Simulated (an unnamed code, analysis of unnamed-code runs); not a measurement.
# A hop of Li in Li5SbO5 (C2/m), charge 0, part 2 of 2

Wanted: path and barrier of a jump of Li in Li5SbO5 (C2/m) at charge 0. The case: V_Li hop (2.6 Å), in a cell of 88 host atoms with 1 Li taken out.

unnamed code; plane-wave PAW DFT, PBEsol; nudged elastic band between two relaxed defect structures.

So far, barrier forward (eV): step 4 (nudged elastic band, charge 0, PBEsol) 0.596; step 6 (barrier from single points, PBEsol, denser k-mesh) 0.589.

## (8) Barrier from single points, HSE06

Analysis of the runs above: barrier from HSE06 single points on the PBEsol path.

It gives:

| Property | Result |
| --- | --- |
| barrier forward | 0.6214 eV |
| barrier backward | 0.6222 eV |
| end less start | -7.94e-4 eV |

This gives 0.621 eV against the band's 0.596 eV.

## (9) Single point at the start point, r2SCAN

Three single points with a meta-GGA, at its higher cutoff of 500 eV, show what it does to the barrier on the path found. The start is shown; top and end are run alike.

This step: plane-wave PAW DFT, r2SCAN; single point of a defect supercell on a structure of the PBEsol path.

Contents of q0_M1.start.r2scan/input.yaml:

```yaml
crystal:
  lattice:
    - [9.67252122, -4.02857645, -0.00426987]
    - [9.67252122, 4.02857645, -0.00426987]
    - [-3.76185088, 0.0, 10.97365054]
  atoms:
    - { symbol: Li, position: [0.14482113, 0.14360924, 0.33038563] }
    - { symbol: Li, position: [0.00618437, -0.0053188, 0.25012757] }
[... 22 atom lines left out ...]
    - { symbol: Li, position: [0.35298352, 0.84005336, 0.43566247] }
[... 13 atom lines left out ...]
    - { symbol: Sb, position: [-0.00224014, 0.50198962, 0.500889] }
[... 7 atom lines left out ...]
    - { symbol: Li, position: [0.83728887, 0.35296914, 0.43319146] }
[... 5 atom lines left out ...]
    - { symbol: O, position: [0.91475951, 0.42607044, 0.34138173] }
[... 6 atom lines left out ...]
    - { symbol: Li, position: [0.85382894, 0.3663179, 0.67296683] }
[... 2 atom lines left out ...]
    - { symbol: O, position: [0.74509549, 0.24523396, 0.48388115] }
[... 2 atom lines left out ...]
    - { symbol: O, position: [0.94770503, 0.41084569, 0.58781862] }
    - { symbol: Li, position: [0.64215038, 0.64368464, 0.33169113] }
[... 5 atom lines left out ...]
    - { symbol: O, position: [0.5641409, 0.57176961, 0.40588789] }
[... 8 atom lines left out ...]
    - { symbol: Sb, position: [0.50107266, 0.50038313, 0.50043522] }
[... 1 atom line left out ...]
    - { symbol: O, position: [0.75948602, 0.75933787, 0.50062155] }
[... 1 atom line left out ...]
    - { symbol: O, position: [0.58534309, 0.56236922, 0.66379977] }
    - { symbol: O, position: [0.92523639, 0.93094383, 0.58721343] }
basis:
  ecutwfc: 500
  xc_grid: 2
hamiltonian:
  xc: r2scan
kpoints:
  mp_grid: { grid: [1, 1, 1], shift: [0.25, 0.25, 0.25] }
magnetization:
  spin_polarized: true
  initial_magnetization: 1
  spin_locking: { lock_magnetization: hard }
scf:
  occupations: { method: fixed }
  max_iter: 100
output:
  forces: true
  eigenvalues: true
checkpoint:
  write: "../q0_M1.start.r2scan.run"
  compress: false
  write_wavefunctions: false
  write_every: 100000
```

Started as:

```
dft run input.yaml --threads 32 --pin off --max-ram 84787MiB --backend cuda --events-out ev --progress --plain --runs-dir out --max-vram 78GiB
```

The job ended after 2.9 s (1 × NVIDIA GB200 with 32 threads of Arm Neoverse V2, shared host; peak memory 1.6 GiB; 7.3 s of CPU time).

Numbers from this step:

```
free energy                           : -82807.1337 eV
total moment                          : 1 μB
integral of the absolute spin density : 1.205 μB
spin contamination                    : 0.002356
```

## (10) Barrier from single points, r2SCAN

Analysis of the runs above: barrier from r2SCAN single points on the PBEsol path.

It gives:

| Item | Value |
| --- | --- |
| barrier forward | 0.6413 eV |
| barrier backward | 0.6425 eV |
| end less start | -0.001175 eV |

This gives 0.641 eV against the band's 0.596 eV.

## (11) Single point at the top of the path, PBEsol

A single point at the top of the band gives the levels near the gap and the populations there.

This step: plane-wave PAW DFT, PBEsol; single point of a defect supercell on a structure of the PBEsol path.

Contents of q0_M1.top.probe/input.yaml:

```yaml
crystal:
  lattice:
    - [9.67252122, -4.02857645, -0.00426987]
    - [9.67252122, 4.02857645, -0.00426987]
    - [-3.76185088, 0.0, 10.97365054]
  atoms:
    - { symbol: Li, position: [0.12898271, 0.15772936, 0.33451693] }
    - { symbol: Li, position: [0.00409008, -0.00298646, 0.25119362] }
[... 22 atom lines left out ...]
    - { symbol: Li, position: [0.35008762, 0.8460967, 0.43135598] }
[... 13 atom lines left out ...]
    - { symbol: Sb, position: [0.00589776, 0.49994616, 0.50261894] }
[... 7 atom lines left out ...]
    - { symbol: Li, position: [0.75059664, 0.49946792, 0.49988655] }
[... 5 atom lines left out ...]
    - { symbol: O, position: [0.90272704, 0.44188447, 0.34602391] }
[... 6 atom lines left out ...]
    - { symbol: Li, position: [0.86574689, 0.35713173, 0.67931338] }
[... 2 atom lines left out ...]
    - { symbol: O, position: [0.73866316, 0.24196589, 0.48032741] }
[... 2 atom lines left out ...]
    - { symbol: O, position: [0.96185908, 0.40993134, 0.59776446] }
    - { symbol: Li, position: [0.63565338, 0.64285862, 0.32088152] }
[... 5 atom lines left out ...]
    - { symbol: O, position: [0.5390122, 0.58995415, 0.40237823] }
[... 8 atom lines left out ...]
    - { symbol: Sb, position: [0.49487617, 0.49945107, 0.49714476] }
[... 1 atom line left out ...]
    - { symbol: O, position: [0.76163938, 0.75636129, 0.51790192] }
[... 1 atom line left out ...]
    - { symbol: O, position: [0.59937454, 0.55487548, 0.65300225] }
    - { symbol: O, position: [0.92084306, 0.93491795, 0.58796669] }
basis:
  ecutwfc: 420
  xc_grid: 2
hamiltonian:
  xc: pbesol
kpoints:
  mp_grid: { grid: [1, 1, 1], shift: [0.25, 0.25, 0.25] }
magnetization:
  spin_polarized: true
  initial_magnetization: 1
  spin_locking: { lock_magnetization: hard }
scf:
  occupations: { method: fixed }
  max_iter: 100
output:
  forces: true
  eigenvalues: true
  eigenstates: { localisation: true }
  populations: true
  write_density: true
  write_potential: true
  volumetric_format: npy
  elf: true
checkpoint:
  write: "../q0_M1.top.probe.run"
  compress: false
  write_wavefunctions: false
  write_every: 100000
```

Elapsed: 4.8 s, on 1 × NVIDIA GB200 with 32 threads; peak memory 1.5 GiB; 14 s of CPU time.

Read from the output:

* free energy: -81677.0615 eV
* total moment: 1 μB
* integral of the absolute spin density: 1.127 μB
* spin contamination: 6.28e-4

States next to the filling edge at the first k-point, on the run's own zero (eigenstates.tsv). The participation number counts the atoms that a state is spread over, of 87; bands count from 0.

```csv
spin,band,energy (eV),occupation,participation,largest share on,share
down,232,4.691,1.00,21.0,O52,0.09
down,233,4.708,1.00,15.7,O74,0.12
down,234,4.725,1.00,35.4,O52,0.05
down,235,4.760,1.00,21.0,O63,0.09
down,236,4.780,1.00,29.3,O84,0.07
down,237,4.810,1.00,29.6,O7,0.06
down,238,4.836,0.00,26.6,O63,0.06
down,239,8.449,0.00,59.1,Sb6,0.04
down,240,8.810,0.00,54.6,Sb39,0.04
down,241,8.853,0.00,44.7,Sb50,0.05
down,242,9.119,0.00,41.4,Sb39,0.05
up,233,4.688,1.00,28.0,O84,0.07
up,234,4.703,1.00,22.4,O74,0.08
up,235,4.716,1.00,34.4,O63,0.06
up,236,4.723,1.00,26.9,O84,0.08
up,237,4.734,1.00,41.2,O65,0.04
up,238,4.757,1.00,27.9,O75,0.07
up,239,8.437,0.00,60.1,Sb6,0.04
up,240,8.792,0.00,55.1,Sb39,0.04
up,241,8.841,0.00,46.6,Sb50,0.05
up,242,9.100,0.00,42.8,Sb39,0.05
up,243,10.028,0.00,28.5,Li24,0.11
```

Under PBEsol at one point at (¼, ¼, ¼), the highest filled state is spin down, spread over 30 of 87 atoms, and the lowest empty one, 0.03 eV above it, is spin down, spread over 27 of 87 atoms.

The largest moments in the atoms' spheres: O41 0.06, O63 0.06, O19 0.05, O84 0.05, O7 0.05, O22 0.05 μB.

## (12) Summary of results

- barrier forward: 0.60 eV
- barrier backward: 0.59 eV
- end less start: 0.00 eV
- hop length: 2.47 Å
- band iterations, as the log counts them: 10
- barrier from single points, PBEsol, denser k-mesh: 0.59 eV
- barrier from single points, HSE06: 0.62 eV
- barrier from single points, r2SCAN: 0.64 eV

**Reading.** The top of the band lies 0.60 eV above the start and 0.59 eV above the end, which are alike in energy and neighbours. With an assumed prefactor of 1e13 per second it gives one hop a second along this one path at about 230 K; whether such hops link up through the crystal wasn't checked. At the top Li47 stands 1.81 Å from its nearest O, 0.20 Å closer than at the start. Across functionals on this path (PBEsol 0.596, HSE06 0.621 and r2SCAN 0.641 eV) the forward values spread by 0.045 eV. Limits: one k-point off the zone centre stands for the whole zone; periodic copies of the defect are only 8.1 Å apart; PBEsol makes the gap too small and tends to spread out bound carriers; spin–orbit coupling, which can matter with heavy atoms, is left out.

[Logs are printed without paths, hosts, clocks, repeated set-up lines and the standing remarks that a program may print on its own settings, such as how far it seeks lower states.]

[Hosts, paths, dates, database ids (printed as entryN), source tags and the programs' standing remarks are cut or masked in the printed files.]
